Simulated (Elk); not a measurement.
# Optical spectrum of CdSe (Cadmoselite), level by level

Aim: to see which settings the spectrum of CdSe (Cadmoselite) depends on, and what each costs. The cell comes from an older database entry, whose edges can differ from later determinations, mostly by under a per cent.

Main program and level: Elk 11.2.3 (patched build); DFT, LDA, all-electron APW+lo, Dirac cores, scalar-relativistic bands, independent-particle optical response without local fields.

The database entry behind the starting cell differs from later determinations by our own check (inner coordinate of an old entry), so it need not match the best structure at ambient conditions.

### Step 1. The starting structure

It takes space group P6_3mc (No. 186, hexagonal). The conventional cell has a = 4.300 Å, b = 4.300 Å, c = 7.020 Å, α = 90.00°, β = 90.00°, γ = 120.00°. Nearest to Cd lie 4 Se at 2.61 to 2.70 Å. Nearest to Se lie 4 Cd at 2.61 to 2.70 Å. Farther neighbours and most contacts between anions are not listed.

### Step 2. Ground state

First the ground state: is it a metal or has it a gap?

This step: DFT, LDA, all-electron APW+lo, Dirac cores, scalar-relativistic bands, ground state (Elk 11.2.3 (patched build)).

elk.in reads:

```
tasks
  0
  120

xctype
  3

nempty
  9

lorbcnd
  .true.

rgkmax
  7.0

swidth
  0.0018375

maxscl
  100

epsengy
  1e-05

sppath
  './'

avec
  8.125822335920 0.000000000000 0.000000000000
  -4.062911167960 7.037168569546 0.000000000000
  0.000000000000 0.000000000000 13.265877394873

atoms
  2
  'Cd.in'
  2
  0.666666666667 0.333333333333 0.500000000000   0.000 0.000 0.000
  0.333333333333 0.666666666667 0.000000000000   0.000 0.000 0.000
  'Se.in'
  2
  0.666666666667 0.333333333333 0.885000000000   0.000 0.000 0.000
  0.333333333333 0.666666666667 0.385000000000   0.000 0.000 0.000

ngridk
  9 9 4
```

The run is started by

```sh
$ OMP_NUM_THREADS=4 elk
```

Numbers of over 12 decimals in the logs are rounded to 6 here.

Log:

```text
┌─────────────────────────┐
│ Elk code version 11.2.3 │
└─────────────────────────┘

All units are atomic (Hartree, Bohr, etc.)

┌─────────────────────────────────────────────────┐
│ Ground-state run starting from atomic densities │
└─────────────────────────────────────────────────┘

Lattice vectors :
   8.125822336       0.000000000       0.000000000
  -4.062911168       7.037168570       0.000000000
   0.000000000       0.000000000       13.26587739

Reciprocal lattice vectors :
  0.7732368550      0.4464285064      -0.000000000
[...]
muffin-tins (core leakage)
  species : 1 (Cd)
[...]
species : 2 (Se)
   atom 1                    :    32.35910754     (  0.8008477514E-04)
   atom 2                    :    32.35910754     (  0.8008477514E-04)
 total in muffin-tins        :    157.7911764
 total calculated charge     :    163.9986976
 total charge                :    164.0000000
 error                       :   0.1302432804E-02

┌──────────────────────────────┐
│ Self-consistent loop stopped │
└──────────────────────────────┘

Warning : core states of species 1 leak from the muffin-tin :   0.3390964804E-03

Wrote STATE.OUT
[key lines of the parts left out:]
total energy                :     -16036.238317503
```

The job ended after 50 s (4 threads of Arm Neoverse V2, shared host; peak memory 0.19 GiB).

Read-outs, printed or worked out from the files:

- total energy: -16036 Ha
- Fermi energy: 2.684 eV
- DOS at the Fermi level: 0.007763 states/eV/cell
- gap on the k-mesh: 0.4252 eV
- direct gap on the mesh: 0.4252 eV

There is a gap, 0.43 eV on this mesh (points off the mesh can give less), so no carriers' term is needed.

### Step 3. Independent particles

The spectrum is a sum over vertical transitions between filled and empty bands at the fixed density, so many empty bands are needed.

This step: DFT, LDA, all-electron APW+lo, Dirac cores, scalar-relativistic bands, independent-particle optical response without local fields (Elk 11.2.3 (patched build)).

elk.in: that of step 2 with these lines changed.

```diff
@@ -1,4 +1,7 @@
 tasks
-  0
-  120
+  121
+
+optcomp
+  1 1
+  3 3
 
@@ -17,9 +20,7 @@
 swidth
-  0.0018375
+  0.0055124
 
-maxscl
-  100
-
-epsengy
-  1e-05
+wplot
+  400 100 0
+  0.0 0.58799
```

The run is started by

```sh
$ OMP_NUM_THREADS=4 elk
```

Log:

```text
┌─────────────────────────────────┐
│ Elk code version 11.2.3 started │
└─────────────────────────────────┘

┌────────────────────┐
│ Current task : 121 │
└────────────────────┘
Info(checkmt): changed muffin-tin radius of species 1 (Cd) from   2.6000 to   2.5393
Info(checkmt): changed muffin-tin radius of species 2 (Se) from   2.4000 to   2.3440

Info(findsymcrys): atomic basis shift (lattice) :
  0.3333333333      0.6666666667      0.5000000000
See GEOMETRY.OUT for new atomic positions

Info(dielectric):
 dielectric tensor written to EPSILON_ij.OUT
 optical conductivity written to SIGMA_ij.OUT
 for components
  i = 1, j = 1
  i = 3, j = 3

┌──────────────────┐
│ Elk code stopped │
└──────────────────┘
```

Wall time 2.5 s (4 threads); peak memory 0.05 GiB.

This step gave:

| Quantity | Value |
| --- | --- |
| electronic dielectric constant ε∞, mean over x, y and z (by symmetry where fewer were run) | 15.72 |

The Im ε has structure finer than the step of the table below, so its rows give means over 0.5 eV, whole bins alone (the curve runs from 0 to 16.0 eV). Peaks (eV: height): E ∥ x 0.44: 12.0, 1.48: 3.13, 4.40: 9.18, 6.04: 9.64; E ∥ z 0.44: 12.5, 1.44: 5.49, 3.52: 9.90, 4.68: 11.1, 6.04: 11.1, 7.24: 6.98.

Sum at mesh points, not converged in k; values under the direct gap are tails of Lorentzian lines. The Im ε by photon energy; means over each step:

```csv
photon energy (eV),E ∥ x,E ∥ z
0.5,7.19,7.49
1.0,1.32,1.75
1.5,2.57,3.51
2.0,2.17,1.54
2.5,4.02,3.27
3.0,4.48,3.98
3.5,6.70,8.01
4.0,7.19,7.67
4.5,8.30,9.56
5.0,6.46,5.17
5.5,6.88,4.80
6.0,8.70,9.42
6.5,6.84,6.30
7.0,6.42,5.94
7.5,5.48,5.52
8.0,3.51,3.35
8.5,2.59,2.63
9.0,2.35,2.39
9.5,1.73,2.15
10.0,1.50,1.47
10.5,1.46,1.14
11.0,1.43,1.41
11.5,1.00,1.10
12.0,0.833,0.831
12.5,0.851,0.815
13.0,0.784,0.808
13.5,0.851,0.888
14.0,0.843,0.950
14.5,0.707,0.732
15.0,0.677,0.693
15.5,0.653,0.660
```

### Step 4. RPA with local fields

Local fields let the induced charge screen the field inside the cell, which as a rule lowers ε, most along directions where the density is uneven.

This step: DFT, LDA, all-electron APW+lo, Dirac cores, scalar-relativistic bands, RPA, optical limit (Elk 11.2.3 (patched build)).

elk.in: that of step 3 with these lines changed.

```diff
@@ -1,3 +1,9 @@
 tasks
-  121
+  320
+
+fxctype
+  1
+
+gmaxrf
+  2.0
```

The run is started by

```sh
$ OMP_NUM_THREADS=4 elk
```

Log:

```text
┌─────────────────────────────────┐
│ Elk code version 11.2.3 started │
└─────────────────────────────────┘

┌────────────────────┐
│ Current task : 320 │
└────────────────────┘
Info(checkmt): changed muffin-tin radius of species 1 (Cd) from   2.6000 to   2.5393
Info(checkmt): changed muffin-tin radius of species 2 (Se) from   2.4000 to   2.3440

Info(findsymcrys): atomic basis shift (lattice) :
  0.3333333333      0.6666666667      0.5000000000
See GEOMETRY.OUT for new atomic positions
```

It took 8.8 min on 4 threads; peak memory 0.17 GiB.

The run was cut off at its time limit.

### Step 5. Bootstrap kernel

A long-range kernel whose strength is iterated with ε.

This step: DFT, LDA, all-electron APW+lo, Dirac cores, scalar-relativistic bands, linear-response TDDFT with the bootstrap kernel, optical limit (Elk 11.2.3 (patched build)).

elk.in: that of step 4 with these lines changed.

```diff
@@ -4,3 +4,3 @@
 fxctype
-  1
+  210
```

The run is started by

```sh
$ OMP_NUM_THREADS=4 elk
```

Log:

```text
┌─────────────────────────────────┐
│ Elk code version 11.2.3 started │
└─────────────────────────────────┘

Info(elk): several copies of Elk may be running in this path
(this could be intentional, or result from a previous crash,
 or arise from an incorrect MPI compilation)

┌────────────────────┐
│ Current task : 320 │
└────────────────────┘
Info(checkmt): changed muffin-tin radius of species 1 (Cd) from   2.6000 to   2.5393
Info(checkmt): changed muffin-tin radius of species 2 (Se) from   2.4000 to   2.3440

Info(findsymcrys): atomic basis shift (lattice) :
  0.3333333333      0.6666666667      0.5000000000
See GEOMETRY.OUT for new atomic positions
```

Wall time 8.8 min (4 threads); peak memory 0.17 GiB.

The run was cut off at its time limit.

### Step 6. Ground state with PBE

The potential changes, so the ground state is converged anew from the last density.

This step: DFT, PBE, all-electron APW+lo, Dirac cores, scalar-relativistic bands, ground state (Elk 11.2.3 (patched build)).

elk.in: that of step 5 with these lines changed.

```diff
@@ -1,16 +1,7 @@
 tasks
-  320
-
-fxctype
-  210
-
-gmaxrf
-  2.0
-
-optcomp
-  1 1
-  3 3
+  1
+  120
 
 xctype
-  3
+  20
 
@@ -26,7 +17,9 @@
 swidth
-  0.0055124
+  0.0018375
 
-wplot
-  400 100 0
-  0.0 0.58799
+maxscl
+  100
+
+epsengy
+  1e-05
```

The run is started by

```sh
$ OMP_NUM_THREADS=4 elk
```

Log:

```text
tates/Hartree/unit cell)

Estimated indirect band gap :   0.1571279776E-01
 from k-point 1 to k-point 1
Estimated direct band gap   :   0.1571279776E-01
 at k-point 1

Charges :
 core                        :    96.00000000
 valence                     :    68.00000000
 interstitial                :    6.208498087
 muffin-tins (core leakage)
  species : 1 (Cd)
   atom 1                    :    46.53643339     (  0.3443429740E-03)
   atom 2                    :    46.53643339     (  0.3443429740E-03)
  species : 2 (Se)
[...]
muffin-tins (core leakage)
  species : 1 (Cd)
[...]
species : 2 (Se)
   atom 1                    :    32.37472778     (  0.8421366963E-04)
   atom 2                    :    32.37472778     (  0.8421366963E-04)
 total in muffin-tins        :    157.7993954
 total calculated charge     :    163.9986972
 total charge                :    164.0000000
 error                       :   0.1302770902E-02

┌──────────────────────────────┐
│ Self-consistent loop stopped │
└──────────────────────────────┘

Warning : core states of species 1 leak from the muffin-tin :   0.3371666600E-03

Wrote STATE.OUT
[key lines of the parts left out:]
total energy                :     -16052.584953285
```

It took 58 s on 4 threads; peak memory 0.21 GiB; 3.7 min of CPU time.

Numbers from this step:

| Property | Result |
| --- | --- |
| total energy | -16053 Ha |
| Fermi energy | 3.110 eV |
| DOS at the Fermi level | 5.87e-4 states/eV/cell |
| gap on the k-mesh | 0.6877 eV |
| direct gap on the mesh | 0.6877 eV |

With PBE the gap on the mesh is 0.69 eV, against 0.43 eV in the first ground state.

### Step 7. Functional PBE

Another local or semilocal functional on the same cell shows how much of the result is the choice of functional.

This step: DFT, PBE, all-electron APW+lo, Dirac cores, scalar-relativistic bands, independent-particle optical response without local fields (Elk 11.2.3 (patched build)).

elk.in: that of step 6 with these lines changed.

```diff
@@ -1,4 +1,7 @@
 tasks
-  1
-  120
+  121
+
+optcomp
+  1 1
+  3 3
 
@@ -17,9 +20,7 @@
 swidth
-  0.0018375
+  0.0055124
 
-maxscl
-  100
-
-epsengy
-  1e-05
+wplot
+  400 100 0
+  0.0 0.58799
```

The run is started by

```sh
$ OMP_NUM_THREADS=4 elk
```

Log:

```text
┌─────────────────────────────────┐
│ Elk code version 11.2.3 started │
└─────────────────────────────────┘

Info(readinput): the functional depends on the density's gradient
 muffin-tin radial points multiplied by    2.00000
 (not where nrmtscf is given)

┌────────────────────┐
│ Current task : 121 │
└────────────────────┘
Info(checkmt): changed muffin-tin radius of species 1 (Cd) from   2.6000 to   2.5393
Info(checkmt): changed muffin-tin radius of species 2 (Se) from   2.4000 to   2.3440

Info(findsymcrys): atomic basis shift (lattice) :
  0.3333333333      0.6666666667      0.5000000000
See GEOMETRY.OUT for new atomic positions

Info(dielectric):
 dielectric tensor written to EPSILON_ij.OUT
 optical conductivity written to SIGMA_ij.OUT
 for components
  i = 1, j = 1
  i = 3, j = 3

┌──────────────────┐
│ Elk code stopped │
└──────────────────┘
```

Run time: 2.5 s. Hardware: 4 threads; peak memory 0.05 GiB.

Numbers from this step:

- electronic dielectric constant ε∞, mean over x, y and z (by symmetry where fewer were run): 9.350

The Im ε, E ∥ x has structure finer than the step of the table below, so its rows give means over 0.5 eV, whole bins alone (the curve runs from 0 to 16.0 eV). Peaks (eV: height): base run 0.44: 12.0, 1.48: 3.13, 4.40: 9.18, 6.04: 9.64; functional PBE 0.68: 5.08, 1.64: 2.67, 4.52: 8.97, 6.20: 9.40.

The runs together, line E ∥ x. Table of Im ε, E ∥ x by photon energy; means over each step:

```csv
photon energy (eV),base run,functional PBE
0.5,7.19,2.45
1.0,1.32,1.61
1.5,2.57,1.74
2.0,2.17,1.74
2.5,4.02,3.31
3.0,4.48,3.74
3.5,6.70,5.92
4.0,7.19,6.19
4.5,8.30,8.36
5.0,6.46,7.04
5.5,6.88,5.85
6.0,8.70,8.37
6.5,6.84,7.32
7.0,6.42,6.48
7.5,5.48,5.85
8.0,3.51,3.90
8.5,2.59,2.72
9.0,2.35,2.47
9.5,1.73,1.89
10.0,1.50,1.50
10.5,1.46,1.45
11.0,1.43,1.45
11.5,1.00,1.16
12.0,0.833,0.841
12.5,0.851,0.826
13.0,0.784,0.837
13.5,0.851,0.825
14.0,0.843,0.880
14.5,0.707,0.717
15.0,0.677,0.686
15.5,0.653,0.673
```

ε∞ goes from 15.7 to 9.35, at about the same cost with the bands' step included (this step alone took 2.5 s, against 2.5 s).

### Step 8. Ground state with TB-mBJ

This step: DFT, mBJ, all-electron APW+lo, Dirac cores, scalar-relativistic bands, ground state (Elk 11.2.3 (patched build)).

elk.in: that of step 7 with these lines changed.

```diff
@@ -1,10 +1,10 @@
 tasks
-  121
-
-optcomp
-  1 1
-  3 3
+  1
+  120
 
 xctype
-  20
+  100 208 12
+
+metagga
+  .true.
 
@@ -20,7 +20,9 @@
 swidth
-  0.0055124
+  0.0018375
 
-wplot
-  400 100 0
-  0.0 0.58799
+maxscl
+  100
+
+epsengy
+  1e-05
```

The run is started by

```sh
$ OMP_NUM_THREADS=4 elk
```

Log:

```text
:   0.2572520530E-01
 at k-point 1

Charges :
 core                        :    96.00000000
 valence                     :    68.00000000
 interstitial                :    6.197567594
 muffin-tins (core leakage)
  species : 1 (Cd)
   atom 1                    :    46.52459068     (  0.3371966843E-03)
   atom 2                    :    46.52459068     (  0.3371966843E-03)
  species : 2 (Se)
   atom 1                    :    32.37662552     (  0.8450389964E-04)
[...]
total in muffin-tins        :    157.8024324
[...]
species : 1 (Cd)
[...]
species : 2 (Se)
   atom 1                    :    32.52051726     (  0.7755315920E-04)
   atom 2                    :    32.52051726     (  0.7755315920E-04)
 total in muffin-tins        :    157.9539957
 total calculated charge     :    163.9987038
 total charge                :    164.0000000
 error                       :   0.1296189637E-02

Tran-Blaha '09 constant c :    1.278003508

┌──────────────────────────────┐
│ Self-consistent loop stopped │
└──────────────────────────────┘

Warning : core states of species 1 leak from the muffin-tin :   0.3141317926E-03

Wrote STATE.OUT
[key lines of the parts left out:]
total energy                :     -15566.108923561
```

The job ended after 3.3 min (4 threads; peak memory 0.57 GiB).

Numbers from this step:

| Item | Value |
| --- | --- |
| Fermi energy | 4.183 eV |
| DOS at the Fermi level | 2.03e-9 states/eV/cell |
| gap on the k-mesh | 2.184 eV |
| direct gap on the mesh | 2.184 eV |

With TB-mBJ the gap on the mesh is 2.18 eV, against 0.43 eV in the first ground state.

(Part 1 of 2 ends here.)

[Machine, clock and banner lines and Python warnings are left out of the logs.]

[Logs are printed without paths, hosts, clocks, repeated set-up lines and the standing remarks that a program may print on its own settings, such as how far it seeks lower states.]

[Hosts, paths, dates, database ids (printed as entryN), source tags and the programs' standing remarks are cut or masked in the printed files.]
